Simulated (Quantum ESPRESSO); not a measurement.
# RbCl (Fm-3m): modes at Γ and the response to a field

Aim: the zone-centre modes of RbCl (Fm-3m).

Program: Quantum ESPRESSO 7.5. Level of theory: DFT LDA, scalar-relativistic, plane waves, PseudoDojo norm-conserving pseudopotentials. Results are calculated unless marked as measured.

This is a report of a sequence of runs, with most program output left out.

The database entry behind the starting cell differs from later determinations by our own check (about 0.5 % short), so it need not match the best structure at ambient conditions.

### Step 1. The structure

The structure is cubic, space group Fm-3m (No. 225). The conventional cell has a = 6.548 Å, b = 6.548 Å, c = 6.548 Å, α = 90.00°, β = 90.00°, γ = 90.00°. Nearest to Rb lie 6 Cl at 3.27 Å. Cl has 6 Rb at 3.27 Å nearest. Farther neighbours and most contacts between anions are not listed.

### Step 2. A first look

Before anything dear is run, a loose run with smearing shows whether this is a metal and how far the cell is from rest.

probe.in

```
&control
   calculation = 'scf'
   prefix = 'x'
   outdir = './tmp'
   pseudo_dir = './pseudo'
   tprnfor = .true.
   tstress = .true.
   verbosity = 'high'
/
&system
   ibrav = 0
   nat = 2
   ntyp = 2
   ecutwfc = 56.0
   occupations = 'smearing'
   smearing = 'gaussian'
   degauss = 0.01
/
&electrons
   conv_thr = 1.0d-07
   mixing_beta = 0.7
   electron_maxstep = 100
/
ATOMIC_SPECIES
 Rb     85.4678  Rb.upf
 Cl     35.4500  Cl.upf
CELL_PARAMETERS angstrom
     0.000000000    3.274000000    3.274000000
     3.274000000    0.000000000    3.274000000
     3.274000000    3.274000000    0.000000000
ATOMIC_POSITIONS crystal
 Rb     0.000000000   0.000000000   0.000000000
 Cl     0.500000000   0.500000000   0.500000000
K_POINTS automatic
 6 6 6 0 0 0
```

The run is started by

```console
> OMP_NUM_THREADS=1 mpirun -n 4 pw.x -nk 4 -in probe.in > probe.out
```

It took 17 s on 4 MPI ranks of Intel Xeon at 2.50GHz (Skylake/Cascade Lake), shared host.

Read from the output:

```yaml
volume_per_atom: 35.09 Å³
pressure: -1.428 GPa
gap_on_the_k_mesh: 4.595 eV
```

A gap of 4.6 eV opens on this mesh, so the crystal is taken as an insulator; the start stands at -1.4 GPa.

### Step 3. Relaxation

The relaxation runs at a cutoff a fifth above that of the response, since stress converges more slowly with the basis than frequencies do. Forces and stress are brought to rest with tight thresholds.

relax.in

```
&control
   calculation = 'vc-relax'
   prefix = 'x'
   outdir = './tmp'
   pseudo_dir = './pseudo'
   tprnfor = .true.
   tstress = .true.
   forc_conv_thr = 2.0d-05
   etot_conv_thr = 1.0d-07
   nstep = 40
/
&system
   ibrav = 0
   nat = 2
   ntyp = 2
   ecutwfc = 67
   occupations = 'fixed'
   nbnd = 10
/
&electrons
   conv_thr = 1.0d-11
   mixing_beta = 0.7
   electron_maxstep = 100
/
&ions
/
&cell
   press_conv_thr = 0.2
/
ATOMIC_SPECIES
 Rb     85.4678  Rb.upf
 Cl     35.4500  Cl.upf
CELL_PARAMETERS angstrom
     0.000000000    3.274000000    3.274000000
     3.274000000    0.000000000    3.274000000
     3.274000000    3.274000000    0.000000000
ATOMIC_POSITIONS crystal
 Rb     0.000000000   0.000000000   0.000000000
 Cl     0.500000000   0.500000000   0.500000000
K_POINTS automatic
 6 6 6 0 0 0
```

The run is started by

```console
> OMP_NUM_THREADS=1 mpirun -n 4 pw.x -nk 4 -in relax.in > relax.out
```

Wall time 3 min (4 MPI ranks).

Step by step:

```
step  energy less that of the first step (eV)  largest force (eV/Å)  pressure (GPa)  volume (Å³)
   1                                   0.0000                0.0000           -1.41        70.19
   2                                  -0.0042                0.0000           -1.30        69.69
   3                                  -0.0100                0.0000           -1.14        68.94
   4                                  -0.0169                0.0000           -0.87        67.82
   5                                  -0.0236                0.0000           -0.42        66.18
   6                                  -0.0254                0.0000            0.04        64.72
   7                                  -0.0254                0.0000            0.00        64.86
   8                                  -0.0254                0.0000            0.00        64.85
   9                                  -0.0254                0.0000            0.00        64.85
```

```
conventional cell, symmetrised  before  after  change
                         a (Å)   6.548  6.378  -2.6 %
                         b (Å)   6.548  6.378  -2.6 %
                         c (Å)   6.548  6.378  -2.6 %
              volume (Å³/atom)   35.09  32.43  -7.6 %
```

Final coordinates:

```
Rb Cl
1.0
     0.00000    3.18885    3.18885
     3.18885    0.00000    3.18885
     3.18885    3.18885    0.00000
Rb Cl
1 1
Cartesian
  0.0000 0.0000 0.0000
  3.1889 3.1889 3.1889
```

The last row of the table of steps is pw.x's closing run on a basis chosen anew for the final cell, so its energy can jump.

Numbers from this step:

```yaml
volume_per_atom: 32.43 Å³
pressure: 0 GPa
gap_on_the_k_mesh: 4.848 eV
```

The volume changes by -7.6 % from the cell with which this run began.

### Step 4. Ground state

Perturbation theory inherits every error of the wavefunctions, so the threshold is set near the limit of the arithmetic. With a gap, occupations are fixed, which also allows the response to an electric field.

scf.in

```
&control
   calculation = 'scf'
   prefix = 'x'
   outdir = './tmp'
   pseudo_dir = './pseudo'
   tprnfor = .true.
   tstress = .true.
/
&system
   ibrav = 0
   nat = 2
   ntyp = 2
   ecutwfc = 56.0
   occupations = 'fixed'
   nbnd = 10
/
&electrons
   conv_thr = 1.0d-12
   mixing_beta = 0.7
   electron_maxstep = 100
/
ATOMIC_SPECIES
 Rb     85.4678  Rb.upf
 Cl     35.4500  Cl.upf
CELL_PARAMETERS angstrom
     0.000000000    3.188852717    3.188852717
     3.188852717    0.000000000    3.188852717
     3.188852717    3.188852717    0.000000000
ATOMIC_POSITIONS crystal
 Rb     0.000000000   0.000000000   0.000000000
 Cl     0.500000000   0.500000000   0.500000000
K_POINTS automatic
 6 6 6 0 0 0
```

The run is started by

```console
> OMP_NUM_THREADS=1 mpirun -n 4 pw.x -nk 4 -in scf.in > scf.out
```

Elapsed: 29 s, on 4 MPI ranks; 69 s of CPU time.

This step gave:

```yaml
pressure: -0.02500 GPa
```

The cell stands at -0.025 GPa, close enough for phonons.

### Step 5. Linear response at Γ

At q = 0 one unit cell holds all displacements; symmetry groups them into irreducible representations that are solved one by one. The response to a field gives ε∞ and the Born charges, which polar modes need.

ph.in

```
phonons
&inputph
   prefix = 'x'
   outdir = './tmp'
   fildyn = 'g.dyn'
   tr2_ph = 1.0d-18
   epsil = .true.
/
0.000000000000 0.000000000000 0.000000000000
```

The run is started by

```console
> OMP_NUM_THREADS=1 mpirun -n 4 ph.x -nk 4 -in ph.in > ph.out
```

Wall time 3.9 min (4 MPI ranks); 13 min of CPU time.

Read from the output:

```yaml
miss_of_the_charge_sum_rule: 5.50e-4 e
largest_acoustic_frequency_at_the_zone_centre_before_the_sum_rule: -0.48 cm⁻¹
highest_optical_zone_centre_mode_no_lo_to_term: 131.9 cm⁻¹
lowest_optical_zone_centre_mode: 131.9 cm⁻¹
mean_high_frequency_dielectric_constant: 2.521
largest_born_charge_in_size_third_of_the_trace: 1.159 e
```

Born charge (rows field, columns displacement), before the sum rule (e), principal values of the symmetric part by kind of site:

```
atom  atoms with these values    low  middle   high   mean
 Rb1                        1   1.16    1.16   1.16   1.16
 Cl2                        1  -1.16   -1.16  -1.16  -1.16
```

In full for Rb1:

```
1.16 0.00 0.00
0.00 1.16 0.00
0.00 0.00 1.16
```

High-frequency dielectric tensor:

```
2.52 0.00 0.00
0.00 2.52 0.00
0.00 0.00 2.52
```

The acoustic modes at Γ come out as far as 0.5 cm⁻¹ from zero, where they should vanish, a small numerical error; the Born charges miss their sum rule by 5.5e-4 e, which is good.

### Step 6. Modes with the sum rule

A rigid shift of the crystal must cost nothing, but grids and finite bases break this; the acoustic sum rule is imposed before the matrix is diagonalised again. With Born charges the intensities follow, and the static dielectric tensor.

dynmat.in

```
&input
   fildyn = 'g.dyn'
   asr = 'simple'
   fileig = 'dynmat.eig'
   lperm = .true.
/
```

The run is started by

```console
> dynmat.x -in dynmat.in > dynmat.out
```

Run time: 0.84 s. Hardware: 1 thread.

Read from the output:

| Item | Value |
| --- | --- |
| mean static dielectric constant | 4.856 |

Unit eigenvectors of the mass-weighted matrix after the sum rule; no LO-TO term. Modes at Γ, with each element's share of the kinetic energy:

```
mode  frequency (cm⁻¹)  symmetry  Rb %  Cl %
   1               0.0  acoustic    71    29
   2               0.0  acoustic    71    29
   3               0.0  acoustic    71    29
   4             131.9       T1u    29    71
   5             131.9       T1u    29    71
   6             131.9       T1u    29    71
```

Displacements in mode 5 (131.9 cm⁻¹), the largest set to 1:
```
Rb1  0.00  0.00 -0.41
Cl2  0.00  0.00  1.00
```

Degenerate modes summed, no LO-TO term. Lines of the infrared spectrum (strongest = 100):

```
position (cm⁻¹)  lines merged  label  IR intensity, relative
            132             3    T1u                     100
```

Static dielectric tensor (ions relaxed, fixed cell):

```
4.86 0.00 0.00
0.00 4.86 0.00
0.00 0.00 4.86
```

The rule moves no optical mode by more than 0.1 cm⁻¹.

### Step 7. Modes along a direction of q (1 0 0)

A longitudinal polar mode sets up a macroscopic field that stiffens it; the term hangs on the direction from which q goes to zero.

dynmat.in

```
&input
   fildyn = 'g.dyn'
   asr = 'simple'
   fileig = 'dynmat.eig'
   q(1) = 1.0
   q(2) = 0.0
   q(3) = 0.0
/
```

The run is started by

```console
> dynmat.x -in dynmat.in > dynmat.out
```

Wall time 0.8 s (1 thread).

Read from the output:

```
highest mode moved by the LO-TO term : 183.1 cm⁻¹
```

Zone-centre frequencies as printed; negative means imaginary. Modes:

```
mode  frequency (cm⁻¹)
   1                 0
   2                 0
   3                 0
   4             131.9
   5             131.9
   6             183.1
```

The field moves one mode, from 132 to 183 cm⁻¹; the others stay.

### Step 8. Outcome

```
space group after relaxation                                           : Fm-3m
volume per atom                                                        : 32.4 Å³
gap on the k-mesh                                                      : 4.85 eV
highest optical zone-centre mode (no LO-TO term)                       : 131.9 cm⁻¹
highest mode moved by the LO-TO term                                   : 183.1 cm⁻¹
mean high-frequency dielectric constant                                : 2.52
largest Born charge in size (third of the trace)                       : 1.16 e
mean static dielectric constant                                        : 4.86
imaginary optical modes at the zone centre (no q mesh in this session) : none
```

In words: At the LDA level the optical modes of RbCl (Fm-3m) at the zone centre (no LO-TO term) lie at 132 cm⁻¹. Along the directions run, the highest mode that the macroscopic field moves lies at 183 cm⁻¹. Lattice motion raises the mean dielectric constant from 2.521 to 4.856. The Born charge of Cl is -1.159 e against a formal charge of -1, somewhat above it. The Lyddane-Sachs-Teller relation holds: (ωLO/ωTO)² is 1.93 and ε₀/ε∞ is 1.93. Left out of this account: PBE with PseudoDojo NC, since it is gradient-corrected and no frozen-mode check or second program bears its response out; PBEsol with PseudoDojo NC, since it is gradient-corrected and no frozen-mode check or second program bears its response out. What is said of the levels holds for those shown. These are harmonic frequencies at zero temperature: anharmonic shifts and linewidths and thermal expansion are left out.

[Host names and launcher messages were left out of these logs when they were recorded.]

[Logs are printed without paths, hosts, clocks, repeated set-up lines and the standing remarks that a program may print on its own settings, such as how far it seeks lower states.]

[Hosts, paths, dates, database ids (printed as entryN), source tags and the programs' standing remarks are cut or masked in the printed files.]
